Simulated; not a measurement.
# Ir (Fm-3m) as a conductor: channels at the Fermi level, part 2 of 3

Wanted: the ballistic conductance of Ir (Fm-3m) along low-index directions, as a figure of merit for narrow wires.

unnamed code; plane-wave DFT, PBE, PAW files; ballistic transport by layer matching (Landauer), zero bias.

So far, lead conductance per cell (G₀): step 3 (current along the normal of (100)) 1.95.

### Step 4. Current along the normal of (110)

The cell is set up so that its first two vectors span the (110) plane. A perfect crystal passes every channel, so the count of right-moving states at the Fermi level is the result.

This run holds the same structure in another cell (b 2.715 → 3.839 Å, c 3.839 → 2.715 Å).

input.yaml

```yaml
crystal:
  lattice:
    - [2.7148657757, 0.0, 0.0]
    - [0.0, 3.8394, 0.0]
    - [0.0, 0.0, 2.7148657757]
  atoms:
    - { symbol: Ir, position: [0.0, 0.0, 0.0] }
    - { symbol: Ir, position: [0.5, 0.5, 0.5] }
hamiltonian:
  xc: pbe
scf:
  occupations: { method: fermi_dirac, width: 0.1 }
kpoints:
  mp_grid: { grid: [14, 10, 14] }
output:
  transmission:
    leads: [[0, 0]]
    kmesh: [30, 22]
    e_range: [-0.27, 0.27]
    de: 0.036
```

Started as:

```
$ dft run input.yaml --threads 4 --pin off --max-ram 15360MiB --backend cpu --events-out ev --progress --plain --runs-dir out
```

Numbers of over 12 decimals in the logs are rounded to 6 here.

The log of the run:

```text
[...]
Crystal: 2 atoms, lattice volume = 28.298 Å³
Basis set: ecut = 420 eV, 569 PW (Γ)
Bands: 21, of which v1, the nominal top of the filled ones, is band 17 counted from 1 (16 counted from 0)
Symmetry: 32 space group operations
[...]
k-points: 216 of 1960
[...]
SCF iter   1: F=—  HF=-23870.623563 eV  |F-HF|=—  |Δ(HF+E_count)|=         —  Δρ=4.09e-3  dr2=6.87e-4  ethr=1.77e-3  ⟨swp⟩=4.6  Hψ=17362  notcnv=0
[...]
SCF iter   6: F=-23870.626665 eV  HF=-23870.626665 eV  |F-HF|=7.28e-11  |Δ(HF+E_count)|=  1.82e-11  Δρ=1.12e-6  dr2=1.54e-10  ethr=4.56e-12  ⟨swp⟩=1.0  Hψ=13446  notcnv=0
SCF 1 converged in 6 iterations: F = -23870.626665 eV  dr2 = 1.54e-10
[...]
transmission: 80 of 768 steps passed
transmission: 156 of 768 steps passed
[...]
transmission: 768 of 768 steps passed
SCF converged after 6 iterations
Free energy (F): -23870.626665 eV
[...]
Internal energy: -23870.564300 eV  (E = F + TS)
E sigma→0 (E₀):  -23870.595483 eV
Entropy (-TS):   -0.062365 eV (-31.183 meV/atom)
Fermi energy:    25.782269 eV
[...]
--- Band table (eV; the first three rows and the last of 216) ---
  k-point 0: bands = [... 13 lower, 21.9370, 24.6270, 24.6282, 26.7005, 27.3155, 27.3155, 27.4962, 36.3569]
  k-point 1: bands = [... 13 lower, 22.0195, 24.5382, 24.6289, 25.9155, 26.4910, 27.2395, 29.0319, 35.5496]
  k-point 2: bands = [... 13 lower, 22.2275, 24.2973, 24.5864, 24.6718, 25.9554, 27.0163, 30.7669, 34.1679]
  k-point 215: bands = [... 13 lower, 20.9416, 24.0074, 24.0074, 27.3244, 27.3244, 33.9733, 33.9733, 34.8526]
--- Transmission ---
  basis      : 93 plane waves across, 4 finite elements along
  points     : 192, standing for a mesh of 30 x 22
[...]
crystal 0  : Ir2, at the sites [0, 0], period 2.7149 Å: whole cells are its period
[...]
filled         : 29.2 meV under the level at which it is neutral
    channels       : 2.684848e0 a spin
[...]
slowest decay  : 0.0784 /Å at (0.4333, 0.3182)
```

Run time: 82 s. Hardware: 4 threads of Arm Neoverse V2, shared host; peak memory 0.38 GiB.

Numbers from this step:

```
cell area                                  : 10.42 Å²
ballistic conductance of the lead          : 2.01e15 S/m²
estimated errors of the lead's conductance : 0, 3.9, 0.9 % (band edges, k-mesh, distance from neutral)
lead conductance per cell                  : 2.705 G₀
```

Per spin. The open channels, zone mean, lead by energy, zero at the Fermi level:

| energy (eV) | open channels, zone mean, lead |
| --- | --- |
| -0.270 | 2.64 |
| -0.234 | 2.63 |
| -0.198 | 2.67 |
| -0.162 | 2.66 |
| -0.126 | 2.68 |
| -0.090 | 2.69 |
| -0.054 | 2.69 |
| -0.018 | 2.67 |
| 0.018 | 2.68 |
| 0.054 | 2.78 |
| 0.090 | 2.83 |
| 0.126 | 2.86 |
| 0.162 | 2.84 |
| 0.198 | 2.85 |
| 0.234 | 2.88 |
| 0.270 | 2.84 |

Open channels over k1 and k2. At -0.0180 eV from the Fermi level (the log's summary may quote the solved energy on the other side of it).

Ten even steps from '_' (0.00) to '@' (6.00):
```
________******++++++--++++++++**++++++++--++++++******______
________****++++********++++++++++++++********++++****______
________--++**************++++++++++**************++--______
________++--****************++++++****************--++______
____....++------------------**++**------------------++....__
--........----------------**++++++**----------------........
****++++....------------**++++++++++**------------....++++**
******++++..------------++++******++++------------..++++****
@@@@****++..----------++++++******++++++----------..++****@@
@@@@@@****++----------++++**********++++----------++****@@@@
@@@@@@****++**--------++++**********++++--------**++****@@@@
@@@@@@****++----------++++**********++++----------++****@@@@
@@@@****++..----------++++++******++++++----------..++****@@
******++++..------------++++******++++------------..++++****
****++++....------------**++++++++++**------------....++++**
--........----------------**++++++**----------------........
____....++------------------**++**------------------++....__
________++--****************++++++****************--++______
________--++**************++++++++++**************++--______
________****++++********++++++++++++++********++++****______
________******++++++--++++++++**++++++++--++++++******______
________**********--------**********--------**********______
```
Columns: k1 (b1) from -0.5 to 0.467; rows upwards: k2 (b2) from -0.5 to 0.455.

K parallel (0, 0); listed up to 1.5 Å⁻¹. The Im kz of the slowest decaying states by energy, zero at the Fermi level:

| energy (eV) | decay 1 (Å⁻¹) | decay 2 (Å⁻¹) | decay 3 (Å⁻¹) | decay 4 (Å⁻¹) |
| --- | --- | --- | --- | --- |
| -0.270 | 0.454 | 0.484 | 0.690 | 1.04 |
| -0.234 | 0.461 | 0.484 | 0.691 | 1.04 |
| -0.198 | 0.468 | 0.485 | 0.693 | 1.05 |
| -0.162 | 0.475 | 0.485 | 0.694 | 1.05 |
| -0.126 | 0.481 | 0.485 | 0.695 | 1.05 |
| -0.090 | 0.485 | 0.488 | 0.697 | 1.06 |
| -0.054 | 0.485 | 0.494 | 0.698 | 1.06 |
| -0.018 | 0.485 | 0.500 | 0.699 | 1.06 |
| 0.018 | 0.485 | 0.506 | 0.700 | 1.06 |
| 0.054 | 0.485 | 0.511 | 0.702 | 1.07 |
| 0.090 | 0.485 | 0.517 | 0.703 | 1.07 |
| 0.126 | 0.485 | 0.522 | 0.704 | 1.07 |
| 0.162 | 0.485 | 0.528 | 0.705 | 1.07 |
| 0.198 | 0.484 | 0.533 | 0.706 | 1.07 |
| 0.234 | 0.484 | 0.538 | 0.707 | 1.08 |
| 0.270 | 0.484 | 0.543 | 0.708 | 1.08 |

The ballistic conductance of the lead is 2.0e15 S/m², 2.0 % under the 2.1e15 S/m² of the last finished run, within the error estimates, leads' steps apart, of 5.7 and 3.9 %.

### Step 5. Current along the normal of (111)

The cell is set up so that its first two vectors span the (111) plane. A perfect crystal passes every channel, so the count of right-moving states at the Fermi level is the result.

System of this step: Ir. Symmetry: Fm-3m, No. 225, cubic system. Conventional cell: a = 3.839 Å, b = 3.839 Å, c = 3.839 Å, α = 90.00°, β = 90.00°, γ = 90.00°. Nearest to Ir lie 12 Ir at 2.71 Å. built on the (1 1 1) plane.

input.yaml

```yaml
crystal:
  lattice:
    - [2.7148657757, 0.0, 0.0]
    - [-1.3574328878, 2.3511427296, 0.0]
    - [0.0, 0.0, 6.6500358706]
  atoms:
    - { symbol: Ir, position: [0.0, 0.0, 0.0] }
    - { symbol: Ir, position: [0.3333333333, 0.6666666667, 0.3333333333] }
    - { symbol: Ir, position: [0.6666666667, 0.3333333333, 0.6666666667] }
hamiltonian:
  xc: pbe
scf:
  occupations: { method: fermi_dirac, width: 0.1 }
kpoints:
  mp_grid: { grid: [17, 17, 6] }
output:
  transmission:
    leads: [[0, 0]]
    kmesh: [36, 36]
    e_range: [-0.27, 0.27]
    de: 0.036
```

The log of the run:

```text
[...]
Crystal: 3 atoms, lattice volume = 42.447 Å³
Basis set: ecut = 420 eV, 845 PW (Γ)
Bands: 31, of which v1, the nominal top of the filled ones, is band 26 counted from 1 (25 counted from 0)
Symmetry: 36 space group operations
[...]
k-points: 180 of 1734
[...]
SCF iter   1: F=—  HF=-35805.940646 eV  |F-HF|=—  |Δ(HF+E_count)|=         —  Δρ=4.08e-3  dr2=1.08e-3  ethr=1.77e-3  ⟨swp⟩=5.0  Hψ=18712  notcnv=0
[...]
SCF iter   6: F=-35805.945482 eV  HF=-35805.945482 eV  |F-HF|=5.09e-11  |Δ(HF+E_count)|=   1.94e-9  Δρ=1.35e-6  dr2=2.55e-10  ethr=1.18e-11  ⟨swp⟩=1.0  Hψ=16748  notcnv=0
SCF 1 converged in 6 iterations: F = -35805.945482 eV  dr2 = 2.55e-10
[...]
transmission: 156 of 1524 steps passed
transmission: 312 of 1524 steps passed
[...]
transmission: 1524 of 1524 steps passed
SCF converged after 6 iterations
Free energy (F): -35805.945482 eV
[...]
Internal energy: -35805.858770 eV  (E = F + TS)
E sigma→0 (E₀):  -35805.902126 eV
Entropy (-TS):   -0.086712 eV (-28.904 meV/atom)
Fermi energy:    25.787633 eV
[...]
--- Band table (eV; the first three rows and the last of 180) ---
  k-point 0: bands = [... 22 lower, 22.3111, 22.3111, 24.6268, 24.6268, 25.5943, 25.5943, 25.5943, 25.5943, ... 1 higher]
  k-point 1: bands = [... 22 lower, 22.3193, 23.4200, 24.5869, 24.5869, 25.0342, 25.0342, 26.1562, 26.1562, ... 1 higher]
  k-point 2: bands = [... 22 lower, 22.4017, 24.4995, 24.4995, 24.5341, 24.6246, 24.6246, 26.5747, 26.5747, ... 1 higher]
  k-point 179: bands = [... 22 lower, 24.0741, 24.0741, 26.3811, 26.5418, 26.5418, 31.8947, 32.0735, 32.0735, ... 1 higher]
--- Transmission ---
  basis      : 55 plane waves across, 12 finite elements along
  points     : 127, standing for a mesh of 36 x 36
[...]
crystal 0  : Ir3, at the sites [0, 0], period 6.6500 Å: whole cells are its period
[...]
filled         : 17.7 meV under the level at which it is neutral
    channels       : 1.621914e0 a spin
[...]
slowest decay  : 0.0571 /Å at (0.3333, 0.3333)
```

Run time: 39 s. Hardware: 4 threads; peak memory 0.43 GiB.

This step gave:

```yaml
free_energy: -35805.9455 eV
energy_at_zero_smearing: -35805.9021 eV
fermi_energy: 25.79 eV
cell_area: 6.383 Å²
ballistic_conductance_of_the_lead: 1.94e15 S/m²
estimated_errors_of_the_lead_s_conductance: 0, 3.6, 0.3 % (band edges, k-mesh, distance from neutral)
lead_conductance_per_cell: 1.597 G₀
```

Per spin. Table of open channels, zone mean, lead by energy, zero at the Fermi level:

| energy (eV) | open channels, zone mean, lead |
| --- | --- |
| -0.270 | 1.51 |
| -0.234 | 1.52 |
| -0.198 | 1.52 |
| -0.162 | 1.55 |
| -0.126 | 1.55 |
| -0.090 | 1.56 |
| -0.054 | 1.56 |
| -0.018 | 1.61 |
| 0.018 | 1.62 |
| 0.054 | 1.61 |
| 0.090 | 1.61 |
| 0.126 | 1.58 |
| 0.162 | 1.60 |
| 0.198 | 1.63 |
| 0.234 | 1.71 |
| 0.270 | 1.68 |

Open channels over k1 and k2. At -0.0180 eV from the Fermi level (the log's summary may quote the solved energy on the other side of it).

Ten even steps from '_' (0.39) to '@' (3.00), each cell a mean:
```
********::**--::::::::::::::**--==********::::==::::::::::::::::==::::==
--++++++::****++::::::::::::****++--++++++::::::__::..::::::::::..__::::
==========%%####**==**********####****========**::::__::==::::==__::::==
::::==**@@**********========--**********%%##**::::::::::::::__::::::::::
::::::--**********************************##**::::::::::::::::==::::::::
::::::::::%%==******************************==**::::::::::::::::__::::::
::::::::::@@::******************************++==##==::::::::::::....::::
==::::::::@@::**********************************==++##::::::::====..::==
::==****##**==**************************************==****##****::::::::
++++--++@@**************************************************%%**::++++++
******==--%%**************************************************%%::******
********::**##**************************************************##--==**
--------::**##%%****++**************************************++**@@**++--
====::::==**========**==************************************::%%========
::::::__::::::::::::::##++==********************************::@@::::::::
::::::::__::::::::::::::==##--******************************::@@::::::::
::::::::::==::::::::::::::::************************************==::::::
::::::::::::..::::::::::::::**%%##**********++++++++++**********@@++--::
==::::::::==..::==::::::::==++++##++%%******==########++******%%##++++==
::==::____::::::::::__::__==::::========%%%%**::::::::::==%%%%**::======
++--::..--::::::::::::::..--::::******++--++**::::::::::::::++**::******
****==::--==::::::::::::::**::::**********::--==::::::::::::::**::--****
```
Columns: k1 (b1) from -0.5 to 0.472; rows upwards: k2 (b2) from -0.5 to 0.472.

K parallel (0, 0); listed up to 1.5 Å⁻¹. Im kz of the slowest decaying states against energy, zero at the Fermi level:

| energy (eV) | decay 1 (Å⁻¹) | decay 2 (Å⁻¹) | decay 3 (Å⁻¹) |
| --- | --- | --- | --- |
| -0.270 | 0.138 | 0.547 | 0.702 |
| -0.234 | 0.142 | 0.555 | 0.704 |
| -0.198 | 0.147 | 0.562 | 0.705 |
| -0.162 | 0.151 | 0.569 | 0.706 |
| -0.126 | 0.155 | 0.576 | 0.708 |
| -0.090 | 0.159 | 0.583 | 0.709 |
| -0.054 | 0.163 | 0.589 | 0.710 |
| -0.018 | 0.167 | 0.595 | 0.712 |
| 0.018 | 0.170 | 0.602 | 0.713 |
| 0.054 | 0.173 | 0.607 | 0.714 |
| 0.090 | 0.177 | 0.613 | 0.715 |
| 0.126 | 0.180 | 0.619 | 0.716 |
| 0.162 | 0.183 | 0.624 | 0.718 |
| 0.198 | 0.186 | 0.630 | 0.719 |
| 0.234 | 0.189 | 0.635 | 0.720 |
| 0.270 | 0.191 | 0.640 | 0.721 |

The ballistic conductance of the lead is 1.9e15 S/m², 3.6 % under the 2.0e15 S/m² of the last finished run, within the error estimates, leads' steps apart, of 3.9 and 3.6 %.

### Step 6. Sums over the Fermi surface

This step: plane-wave DFT, PBE, PAW files; ballistic transport by layer matching (Landauer), zero bias; Drude sums at 300 K from the states by energy.

This step gave:

| Item | Value |
| --- | --- |
| neutral level | -0.02182 eV from the run's Fermi level |
| DOS at the Fermi level | 0.8978 states/eV a cell |
| DOS at the Fermi level per atom | 0.8978 states/eV an atom |
| plasma energies | 10.67, 10.67, 10.67 eV |
| r.m.s. Fermi speed | 828403 m/s |
| resistivity × relaxation time, principal values | 4.30e-22, 4.30e-22, 4.30e-22 Ω m s |
| resistivity × relaxation time | 4.30e-22 Ω m s |

Conductivity over relaxation time, 300 K, Cartesian axes of the cell (S/(m s)):

```
2325470000000000065536                      0                      0
                     0 2325470000000000065536                      0
                     0                      0 2325470000000000065536
```

The density of states, thermal kernel of 300 K by energy, zero at the neutral level; read off at these points:

| energy (eV) | density of states, thermal kernel of 300 K (states/eV a cell) |
| --- | --- |
| -1.50 | 1.07 |
| -1.40 | 0.970 |
| -1.30 | 0.897 |
| -1.20 | 0.942 |
| -1.10 | 0.962 |
| -1.00 | 0.920 |
| -0.90 | 0.890 |
| -0.80 | 0.867 |
| -0.65 | 0.847 |
| -0.55 | 0.842 |
| -0.45 | 0.841 |
| -0.35 | 0.844 |
| -0.25 | 0.853 |
| -0.15 | 0.866 |
| -0.05 | 0.885 |
| 0.00 | 0.898 |
| 0.05 | 0.912 |
| 0.15 | 0.948 |
| 0.25 | 0.997 |
| 0.35 | 1.07 |
| 0.45 | 1.17 |
| 0.55 | 1.38 |
| 0.65 | 1.52 |
| 0.80 | 1.55 |
| 0.90 | 1.50 |
| 1.00 | 1.24 |
| 1.10 | 1.03 |
| 1.20 | 0.845 |
| 1.30 | 0.715 |
| 1.40 | 0.642 |
| 1.50 | 0.475 |

Table of squared plasma energy, xx = yy = zz by chemical potential, zero at the neutral level:

chemical potential (eV), squared plasma energy, xx = yy = zz (eV²) and a bar from the least value:
```
    -1.50        108 ########################
    -1.40        107 #######################
    -1.35        106 ######################
    -1.25        105 #####################
    -1.20        104 #####################
    -1.10        104 #####################
    -1.00        104 #####################
    -0.95        104 #####################
    -0.85        105 #####################
    -0.75        105 ######################
    -0.70        106 ######################
    -0.60        107 #######################
    -0.55        107 #######################
    -0.45        108 ########################
    -0.35        110 #########################
    -0.30        110 ##########################
    -0.20        111 ##########################
    -0.10        113 ###########################
    -0.05        113 ############################
     0.00        114 ############################
     0.05        114 #############################
     0.10        115 #############################
     0.20        116 #############################
     0.30        116 ##############################
     0.35        116 ##############################
     0.45        116 ##############################
     0.55        116 #############################
     0.60        115 #############################
     0.70        112 ###########################
     0.75        109 #########################
     0.85        101 ###################
     0.95         92 ############
     1.00         88 #########
     1.10         83 #####
     1.20         80 ###
     1.25         79 ###
     1.35         78 ##
     1.40         77 #
     1.50         76
```

The last column is rho x lambda for a spherical Fermi surface alone. Sharvin, by row:

| run | G per area (S/m²) | 0.75 / (G per area) (Ω m²) |
| --- | --- | --- |
| hkl100 | 2.05e15 | 3.65e-16 |
| hkl110 | 2.01e15 | 3.73e-16 |
| hkl111 | 1.94e15 | 3.87e-16 |

[end of part 2 of 3]

[Logs are printed without paths, hosts, clocks, repeated set-up lines and the standing remarks that a program may print on its own settings, such as how far it seeks lower states.]

[Hosts, paths, dates, database ids (printed as entryN), source tags and the programs' standing remarks are cut or masked in the printed files.]
